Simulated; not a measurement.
# MgO: photoexcited carriers and the lattice, part 2 of 3

Wanted: the softening of MgO under strong photoexcitation. The cell was relaxed beforehand at this level; its volume lies 2.8 % under that of the starting entry.

DFT PBEsol, scalar-relativistic, plane waves, PAW.

So far. Step 3 (Ground state, excited electrons 0 e/cell): At this level the gap is 3.14 eV on the k-mesh of the self-consistent run, which can miss the band edges. The relaxed cell has a = 2.909, c = 2.657 Å (conventional setting).

### Step 4. Phonons, excited electrons 0 e/cell

Small displacements give forces, and their differences give the force constants; the supercell sets the range that they can have.

Contents of input.yaml:

```yaml
crystal:
  lattice:
    - [2.9089386674, -2.858e-07, 0.0]
    - [-1.4544690862, 2.5192149269, 0.0]
    - [0.0, 0.0, 2.6572080791]
  atoms:
    - { symbol: Mg, position: [0.0, 0.0, 0.0] }
    - { symbol: O, position: [0.3333333333, 0.6666666667, 0.5] }
kpoints:
  mp_grid: { grid: [16, 16, 12] }
hamiltonian:
  xc: pbesol
scf:
  occupations: { method: fermi_dirac, width: 0.1 }
  n_extra_bands: 8
output:
  eigenvalues: true
phonons:
  method: fd
  supercell: [2, 2, 2]
  temperatures: { t_max: 1000, t_step: 50 }
  qpath:
    path:
      - [[0.0, 0.0, 0.0], [0.5, 0.0, 0.0], [0.33333333, 0.33333333, 0.0], [0.0, 0.0, 0.0], [0.0, 0.0, 0.5], [0.5, 0.0, 0.5], [0.33333333, 0.33333333, 0.5], [0.0, 0.0, 0.5]]
      - [[0.5, 0.0, 0.5], [0.5, 0.0, 0.0]]
      - [[0.33333333, 0.33333333, 0.5], [0.33333333, 0.33333333, 0.0]]
    npoints: 10
```

Command:

```
> dft run input.yaml --threads 4 --pin off --max-ram 8192MiB --backend cpu --events-out ev --progress --plain --runs-dir out
```

Numbers of over 12 decimals in the logs are rounded to 6 here.

Log:

```text
Warning: phonons: the dynamical matrix that this run interpolates holds no multipole term above the dipole-dipole one, and a site of this crystal is no centre of inversion, so its interpolated transverse optical and acoustic branches and sound speeds can stay off near Gamma, and the density of states and the thermodynamics with them. What a run solves at a wave vector of phonons.qpoints, Gamma apart, where the deck admits one, is free of this, and under fd what a larger phonons.supercell samples
[...]
Crystal: 16 atoms, lattice volume = 155.781 Å³
Basis set: ecut = 420 eV, 3017 PW (Γ), exchange–correlation on 80×80×72 points (8 copies of the dense FFT grid, shifted against one another)
Bands: 128, of which v1, the nominal top of the filled ones, is band 64 counted from 1 (63 counted from 0)
Symmetry: 96 space group operations
k-points: 40 of 384 (time reversal used)
[...]
SCF iter   1: F=—  HF=-19801.502852 eV  |F-HF|=—  |Δ(HF+E_count)|=         —  Δρ=1.74e-7  dr2=3.09e-11  ethr=1.00e-12  ⟨swp⟩=3.0  Hψ=11350  notcnv=0  defer=32
[...]
SCF iter   2: F=-19801.502852 eV  HF=-19801.502852 eV  |F-HF|=3.64e-12  |Δ(HF+E_count)|=  7.28e-12  Δρ=7.82e-8  dr2=6.60e-12  ethr=1.00e-12  ⟨swp⟩=5.2  Hψ=11023  notcnv=0
SCF 1 converged in 2 iterations: F = -19801.502852 eV  dr2 = 6.60e-12
[...]
Crystal: 2 atoms, lattice volume = 19.473 Å³
Basis set: ecut = 420 eV, 393 PW (Γ), exchange–correlation on 40×40×36 points (8 copies of the dense FFT grid, shifted against one another)
Bands: 16, of which v1, the nominal top of the filled ones, is band 8 counted from 1 (7 counted from 0)
Symmetry: 12 space group operations
k-points: 210 of 3072 (time reversal used)
[...]
SCF iter   1: F=—  HF=-2475.187876 eV  |F-HF|=—  |Δ(HF+E_count)|=         —  Δρ=1.94e-6  dr2=2.98e-10  ethr=6.90e-8  ⟨swp⟩=2.6  Hψ=25919  notcnv=0
eigensolver tolerance schedule: the retry pair's looser diagonalisation over-reported the residual by 37025.14 of it (diagonalisation noise at 4.67 of the residual, at the tolerance the schedule requests for it); recorded, not acted on — ethr = c·dr2/N_el stays at c = 1.0e-1
[...]
SCF iter   6: F=-2475.187857 eV  HF=-2475.187857 eV  |F-HF|=0.00e0  |Δ(HF+E_count)|=  4.55e-13  Δρ=6.72e-8  dr2=3.47e-13  ethr=1.00e-12  ⟨swp⟩=1.0  Hψ=7560  notcnv=0
SCF 2 converged in 6 iterations: F = -2475.187857 eV  dr2 = 3.47e-13
[...]
k-points: 826 of 3072 (irreducible under 2 space group operations, time reversal used)
[...]
SCF iter   3: F=-2475.187857 eV  HF=-2475.187857 eV  |F-HF|=1.05e-11  |Δ(HF+E_count)|=  2.05e-11  Δρ=3.01e-7  dr2=1.20e-11  ethr=1.00e-12  ⟨swp⟩=1.0  Hψ=27662  notcnv=0
SCF 3 converged in 3 iterations: F = -2475.187857 eV  dr2 = 1.20e-11
NSCF: frozen V_eff on 2 k-points
DFPT response loops at Γ: preconditioner auto → none (the input reference at scf.mixing.eps_inf says where Resta's filter doesn't serve); β = 0.50; Broyden in place of MSR1
Symmetry: 6 space group operations
k-points: 50 of 384 (time reversal used)
[...]
SCF iter   6: F=-19801.502817 eV  HF=-19801.502817 eV  |F-HF|=7.28e-12  |Δ(HF+E_count)|=  2.55e-11  Δρ=4.42e-8  dr2=4.24e-12  ethr=1.00e-12  ⟨swp⟩=5.0  Hψ=17764  notcnv=0
SCF 4 converged in 6 iterations: F = -19801.502817 eV  dr2 = 4.24e-12
Symmetry: 2 space group operations
k-points: 136 of 384 (time reversal used)
[...]
SCF iter   7: F=-19801.502823 eV  HF=-19801.502823 eV  |F-HF|=3.64e-12  |Δ(HF+E_count)|=    0.00e0  Δρ=1.55e-8  dr2=3.30e-13  ethr=1.00e-12  ⟨swp⟩=4.8  Hψ=44532  notcnv=0
SCF 5 converged in 7 iterations: F = -19801.502823 eV  dr2 = 3.30e-13
[...]
SCF iter   6: F=-19801.502820 eV  HF=-19801.502820 eV  |F-HF|=7.28e-12  |Δ(HF+E_count)|=  3.64e-12  Δρ=2.40e-8  dr2=5.40e-13  ethr=1.00e-12  ⟨swp⟩=4.9  Hψ=16818  notcnv=0
SCF 6 converged in 6 iterations: F = -19801.502820 eV  dr2 = 5.40e-13
[...]
SCF iter   6: F=-19801.502827 eV  HF=-19801.502827 eV  |F-HF|=3.64e-12  |Δ(HF+E_count)|=    0.00e0  Δρ=2.27e-8  dr2=8.17e-13  ethr=1.00e-12  ⟨swp⟩=5.0  Hψ=45621  notcnv=0
SCF 7 converged in 6 iterations: F = -19801.502827 eV  dr2 = 8.17e-13
SCF converged after 2 iterations
Free energy (F): -19801.502852 eV
[...]
Internal energy: -19801.502852 eV  (E = F + TS)
E sigma→0 (E₀):  -19801.502852 eV
Entropy (-TS):   -0.000000 eV (-0.000 meV/atom)
Fermi energy:    9.930639 eV
[...]
--- Band table (eV; the first three rows and the last of 40) ---
  k-point 0: bands = [... 60 lower, 8.0520, 8.0869, 8.0869, 8.0869, 11.2788, 13.9305, 13.9305, 13.9305, ... 60 higher]
  k-point 1: bands = [... 60 lower, 7.7604, 7.7604, 8.0146, 8.0146, 11.7154, 14.1564, 14.1564, 14.1564, ... 60 higher]
  k-point 2: bands = [... 60 lower, 7.6532, 7.6532, 7.9143, 7.9143, 12.5957, 14.6178, 14.6851, 14.6851, ... 60 higher]
  k-point 39: bands = [... 60 lower, 7.1198, 7.1198, 7.1198, 7.1198, 15.1002, 15.1002, 15.1002, 15.1002, ... 60 higher]
--- Phonons: 4 displaced members + reference (amplitude 0.0025 Å, Σ member SCF iterations 25) ---
  symmetry images taken by strict's conditions (phonons.symmetry_images: auto; settled by no image being taken that strict refuses)
  ASR residual: 1.215e-4 → 0.000e0 eV/Å²; symmetrization residual: 5.409e-5 eV/Å²
  largest component of a force at the reference: 3.8e-17 eV/Å
  ASR residual per site (eV/Å²): 1.22e-4 8.55e-5
  Γ frequencies (cm⁻¹): 0.00 0.00 0.00 327.46 327.46 337.00
  Unit cell's response to a homogeneous field, on a k mesh of 16×16×12: 2 representative field directions (Σ response iterations 12)
  ε∞ (high-frequency dielectric tensor):
        3.445645    -0.000000     0.000000
       -0.000000     3.445645    -0.000000
        0.000000     0.000000     3.516223
  ε⁰ (static dielectric tensor): not given — the deck does not say what the cell's rigid motions are, and on a molecule in a box or a wire the rigid rotations would enter the sum over the modes at Γ. For a crystal or a slab, whose only rigid motions are the translations, set phonons.rigid_motions: translations.
  Born effective charges Z* (e; rows j = field, columns β = displacement):
    site 0:
         1.98302   -0.00000    0.00000
        -0.00000    1.98302   -0.00000
         0.00000    0.00000    2.10142
    site 1:
        -1.98302    0.00000   -0.00000
         0.00000   -1.98302    0.00000
        -0.00000   -0.00000   -2.10142
  Z* charge neutrality: 1.240e-5 e pre-enforcement
  k-mesh period / interband length: 31.9 Å / 1.85 Å = 17.27 at k = (0.0000, 0.0000, 0.0000), direct gap 3.556 eV — 14 or more, which is no proof of convergence
  optical modes at Γ without the LO–TO term, one row a degenerate level:
      ω (cm⁻¹)  modes    IR ((D/Å)²/amu)
        327.46      2            18.8064
        337.00      1            10.5596
  optical modes at Γ + LO–TO along q̂ = [1.0000, 0.0000, 0.0000]:
      ω (cm⁻¹)  modes    IR ((D/Å)²/amu)
        327.46      1             9.4032
        337.00      1            10.5596
        637.29      1             9.4032
  optical modes at Γ + LO–TO along q̂ = [0.0000, 1.0000, 0.0000]:
      ω (cm⁻¹)  modes    IR ((D/Å)²/amu)
        327.46      1             9.4032
        337.00      1            10.5596
        637.29      1             9.4032
  optical modes at Γ + LO–TO along q̂ = [0.0000, 0.0000, 1.0000]:
      ω (cm⁻¹)  modes    IR ((D/Å)²/amu)
        327.46      2            18.8064
        665.21      1            10.5596
  density of states and harmonic sums: on the 24×24×24 q-mesh, interpolated from the force constants of a 2×2×2 supercell (with the dipole–dipole term)
  largest difference from the sums on the solved wave vectors: F 1.03e-2 eV, S 4.02e-5 and C_V 3.15e-5 eV/K
  zero-point energy: 0.129749 eV/cell   skipped modes (ω ≤ 0): 13, of them read as no rigid motion or as one in doubt: 10 (3.038e-3 modes/cell left out, lowest -7.11 cm⁻¹)   left out of the sums: 5.43e-4 of the cell's modes: C_V's classical limit lies that fraction below 3 k_B per atom; for a crystal, a wire or a layer, F and S can be off by more, and a phonons.interpolated_qmesh denser along its periods is the remedy for the sampling
```

The job ended after 1.8 min (4 threads of Arm Neoverse V2, shared host; peak memory 2.8 GiB).

This step gave:

- free energy: -19801.5029 eV
- supercell atoms: 16
- Γ frequencies: 0, 0, 0, 327.5, 327.5, 337 cm⁻¹ (negative: imaginary), no LO-TO term
- ε static absent: rigid_motions_undeclared
- lowest on path: -7.436 cm⁻¹
- zero point energy: 0.1297 eV/cell
- point group: -6m2
- unstable on mesh: no
- share imaginary: 5.00e-4
- highest frequency: 665.5 cm⁻¹
- mean frequency: 349 cm⁻¹
- Debye temperature moment2: 689 K, from the second moment of the spectrum
- log mean frequency: 322.2 cm⁻¹

LO-TO term included. The phonon branches at the labelled points (cm⁻¹):

```
    point  branch 1  branch 2  branch 3  branch 4  branch 5  branch 6
        Γ         0         0         0       328       337       637
  halfway        38       175       295       303       340       611
        M       106       227       244       356       478       544
  halfway       124       212       307       386       461       516
        K       163       173       401       408       449       455
  halfway        52       225       281       318       358       598
        Γ         0         0         0       328       337       637
  halfway        37        37       276       276       355       661
        A       138       138       169       169       575       594
  halfway       202       210       300       345       503       564
        L       230       264       381       423       461       542
  halfway       266       312       366       414       444       542
        H       324       327       379       392       417       541
  halfway       221       242       315       367       484       558
        A       138       138       169       169       575       594
jump to L       230       264       381       423       461       542
  halfway       231       317       319       414       436       496
        M       106       227       244       356       478       544
jump to H       324       327       379       392       417       541
  halfway       313       366       367       404       420       421
        K       163       173       401       408       449       455
```

The phonon branches as a text plot (rows in cm⁻¹):

```
    651 |                   ****
    623 |****           ****    *
    595 |    *         *         **               ***
    567 |     *       *          *****          *****
    539 |      **                  *  ********** *       ***
    511 |        *   *          *   **               *  *
    483 |      ** * *                           *     ** ** *
    455 |        ***                  *****    *     ** *      **
    427 |     *     **                *********       **   * **
    399 |    *   *** *         *           *** *     *     *** **
    371 |       *   * **               *******  *          ****
    343 |*******  *  ** ****  *      **    * ***      * *** * *
    315 |* **    *     * *****            ***** *     ***  * *
    287 |   *          **     *     **         *     *        *
    259 |  * *  *     * *      *   **  ****   *  *       *
    231 |    ****      *     *     *  ****     **    ******    *
    203 |        ** **          *   **           **            *
    175 |   *      *    *        ***             ****    *      *
    147 |  *      * *    *  *    **               ***
    119 | *    ***   *                                    *
     91 | *   *          *      *
     63 |*   *        **  *    *
     35 |* **           * *   *
      7 |**              *****
         Γ     M   K       Γ     A      L   H      A|L   M|H    K
```

Tetrahedra on 24 24 24, mean over bins of 10 cm⁻¹. The phonon density of states by wavenumber; read off at these points:

```
wavenumber (cm⁻¹)  phonon density of states (1/cm⁻¹/cell)
               -5                                  4.0e-5
               15                                  2.2e-4
               45                                  8.7e-4
               65                                 0.00168
               85                                 0.00226
              115                                 0.00403
              135                                 0.00467
              155                                 0.00517
              175                                 0.00625
              205                                 0.00936
              225                                  0.0149
              235                                  0.0171
              245                                  0.0159
              275                                  0.0161
              295                                  0.0166
              315                                  0.0176
              345                                  0.0219
              355                                  0.0230
              365                                  0.0204
              385                                  0.0163
              415                                  0.0163
              435                                  0.0134
              455                                 0.00971
              485                                 0.00567
              505                                 0.00709
              525                                  0.0088
              545                                  0.0116
              575                                 0.00545
              595                                 0.00438
              615                                 0.00318
              645                                  9.8e-4
              665                                  9.0e-5
```

On this path the spectrum ends at 666 cm⁻¹ (between Γ and A). The lowest value on the path is -7.4 cm⁻¹ between Γ and A (imaginary, drawn negative).

### Step 5. Self-consistent run, excited carriers

input.yaml, the sections that differ from step 4:

```yaml
scf:
  occupations: { method: fermi_dirac, width: 0.1, conduction_electrons: 0.02 }
  n_extra_bands: 8
output:
  forces: true
  stress: true
  eigenvalues: true
  populations: true
# crystal, kpoints, hamiltonian: as in step 4
# phonons: removed
```

Log:

```text
[...]
Crystal: 2 atoms, lattice volume = 19.473 Å³
Basis set: ecut = 420 eV, 393 PW (Γ), exchange–correlation on 40×40×36 points (8 copies of the dense FFT grid, shifted against one another)
Bands: 17, of which v1, the nominal top of the filled ones, is band 8 counted from 1 (7 counted from 0)
Symmetry: 12 space group operations
[...]
k-points: 210 of 3072 (time reversal used)
[...]
k-point 2: bands = [... 4 lower, -9.1415, 5.9366, 7.6207, 7.6207, 12.5741, 20.1233, 24.2186, 24.2186, ... 5 higher]
  k-point 209: bands = [... 4 lower, -7.3861, 4.4630, 5.3582, 5.7495, 14.4093, 18.9362, 21.7377, 22.9032, ... 5 higher]
--- Löwdin populations: 2 sites ---
  site symbol       q [e]
     0     Mg      8.4945
     1      O      7.3490
  spilling = 0.009784 (of n_electrons = 16.000000)
[key lines of the parts left out:]
SCF converged after 8 iterations
Free energy (F): -2475.117962 eV
Fermi energy:    10.198363 (holes 8.218527, electrons 12.178198) eV
P = ⅓ Tr σ = 1.2373 GPa (12.373 kbar)
```

It took 1.9 s on 4 threads; peak memory 0.33 GiB.

### Step 6. Phonons, excited electrons 0.02 e/cell

input.yaml, the sections that differ from step 5:

```yaml
output:
  eigenvalues: true
phonons:
  method: fd
  supercell: [2, 2, 2]
  temperatures: { t_max: 1000, t_step: 50 }
  qpath:
    path:
      - [[0.0, 0.0, 0.0], [0.5, 0.0, 0.0], [0.33333333, 0.33333333, 0.0], [0.0, 0.0, 0.0], [0.0, 0.0, 0.5], [0.5, 0.0, 0.5], [0.33333333, 0.33333333, 0.5], [0.0, 0.0, 0.5]]
      - [[0.5, 0.0, 0.5], [0.5, 0.0, 0.0]]
      - [[0.33333333, 0.33333333, 0.5], [0.33333333, 0.33333333, 0.0]]
    npoints: 10
# crystal, kpoints, hamiltonian, scf: as in step 5
```

Log:

```text
[...]
Crystal: 2 atoms, lattice volume = 19.473 Å³
Basis set: ecut = 420 eV, 393 PW (Γ), exchange–correlation on 40×40×36 points (8 copies of the dense FFT grid, shifted against one another)
Bands: 17, of which v1, the nominal top of the filled ones, is band 8 counted from 1 (7 counted from 0)
Symmetry: 12 space group operations
k-points: 210 of 3072 (time reversal used)
[...]
largest component of a force at the reference: 4.4e-17 eV/Å
  ASR residual per site (eV/Å²): 3.96e-4 5.21e-5
  Γ frequencies (cm⁻¹): 0.00 0.00 0.00 325.70 325.70 335.45
[...]
zero-point energy: 0.125135 eV/cell   skipped modes (ω ≤ 0): 3   left out of the sums: 3.62e-5 of the cell's modes: C_V's classical limit lies that fraction below 3 k_B per atom; for a crystal, a wire or a layer, F and S can be off by more, and a phonons.interpolated_qmesh denser along its periods is the remedy for the sampling
[key lines of the parts left out:]
SCF converged after 2 iterations
Free energy (F): -19800.943695 eV
Fermi energy:    10.198370 (holes 8.218537, electrons 12.178203) eV
```

Run time: 2 min. Hardware: 4 threads; peak memory 2.6 GiB.

### Step 7. Self-consistent run, excited carriers

input.yaml, the sections that differ from step 6:

```yaml
scf:
  occupations: { method: fermi_dirac, width: 0.1, conduction_electrons: 0.08 }
  n_extra_bands: 8
output:
  forces: true
  stress: true
  eigenvalues: true
  populations: true
# crystal, kpoints, hamiltonian: as in step 6
# phonons: removed
```

Log:

```text
[...]
Crystal: 2 atoms, lattice volume = 19.473 Å³
Basis set: ecut = 420 eV, 393 PW (Γ), exchange–correlation on 40×40×36 points (8 copies of the dense FFT grid, shifted against one another)
Bands: 17, of which v1, the nominal top of the filled ones, is band 8 counted from 1 (7 counted from 0)
Symmetry: 12 space group operations
[...]
k-points: 210 of 3072 (time reversal used)
[...]
k-point 2: bands = [... 4 lower, -9.2351, 5.8385, 7.5300, 7.5300, 12.5176, 20.0817, 24.2058, 24.2058, ... 5 higher]
  k-point 209: bands = [... 4 lower, -7.4939, 4.3636, 5.2875, 5.6760, 14.3869, 18.9242, 21.6938, 22.8579, ... 5 higher]
--- Löwdin populations: 2 sites ---
  site symbol       q [e]
     0     Mg      8.5212
     1      O      7.3252
  spilling = 0.009600 (of n_electrons = 16.000000)
[key lines of the parts left out:]
SCF converged after 8 iterations
Free energy (F): -2474.839001 eV
Fermi energy:    10.502013 (holes 7.927891, electrons 13.076136) eV
P = ⅓ Tr σ = 4.9849 GPa (49.849 kbar)
```

Wall time 2 s (4 threads); peak memory 0.33 GiB.

[end of part 2 of 3]

[Launcher and loader lines and one remark on files are left out of these logs.]

[Logs are printed without paths, hosts, clocks, repeated set-up lines and the standing remarks that a program may print on its own settings, such as how far it seeks lower states.]

[Hosts, paths, dates, database ids (printed as entryN), source tags and the programs' standing remarks are cut or masked in the printed files.]
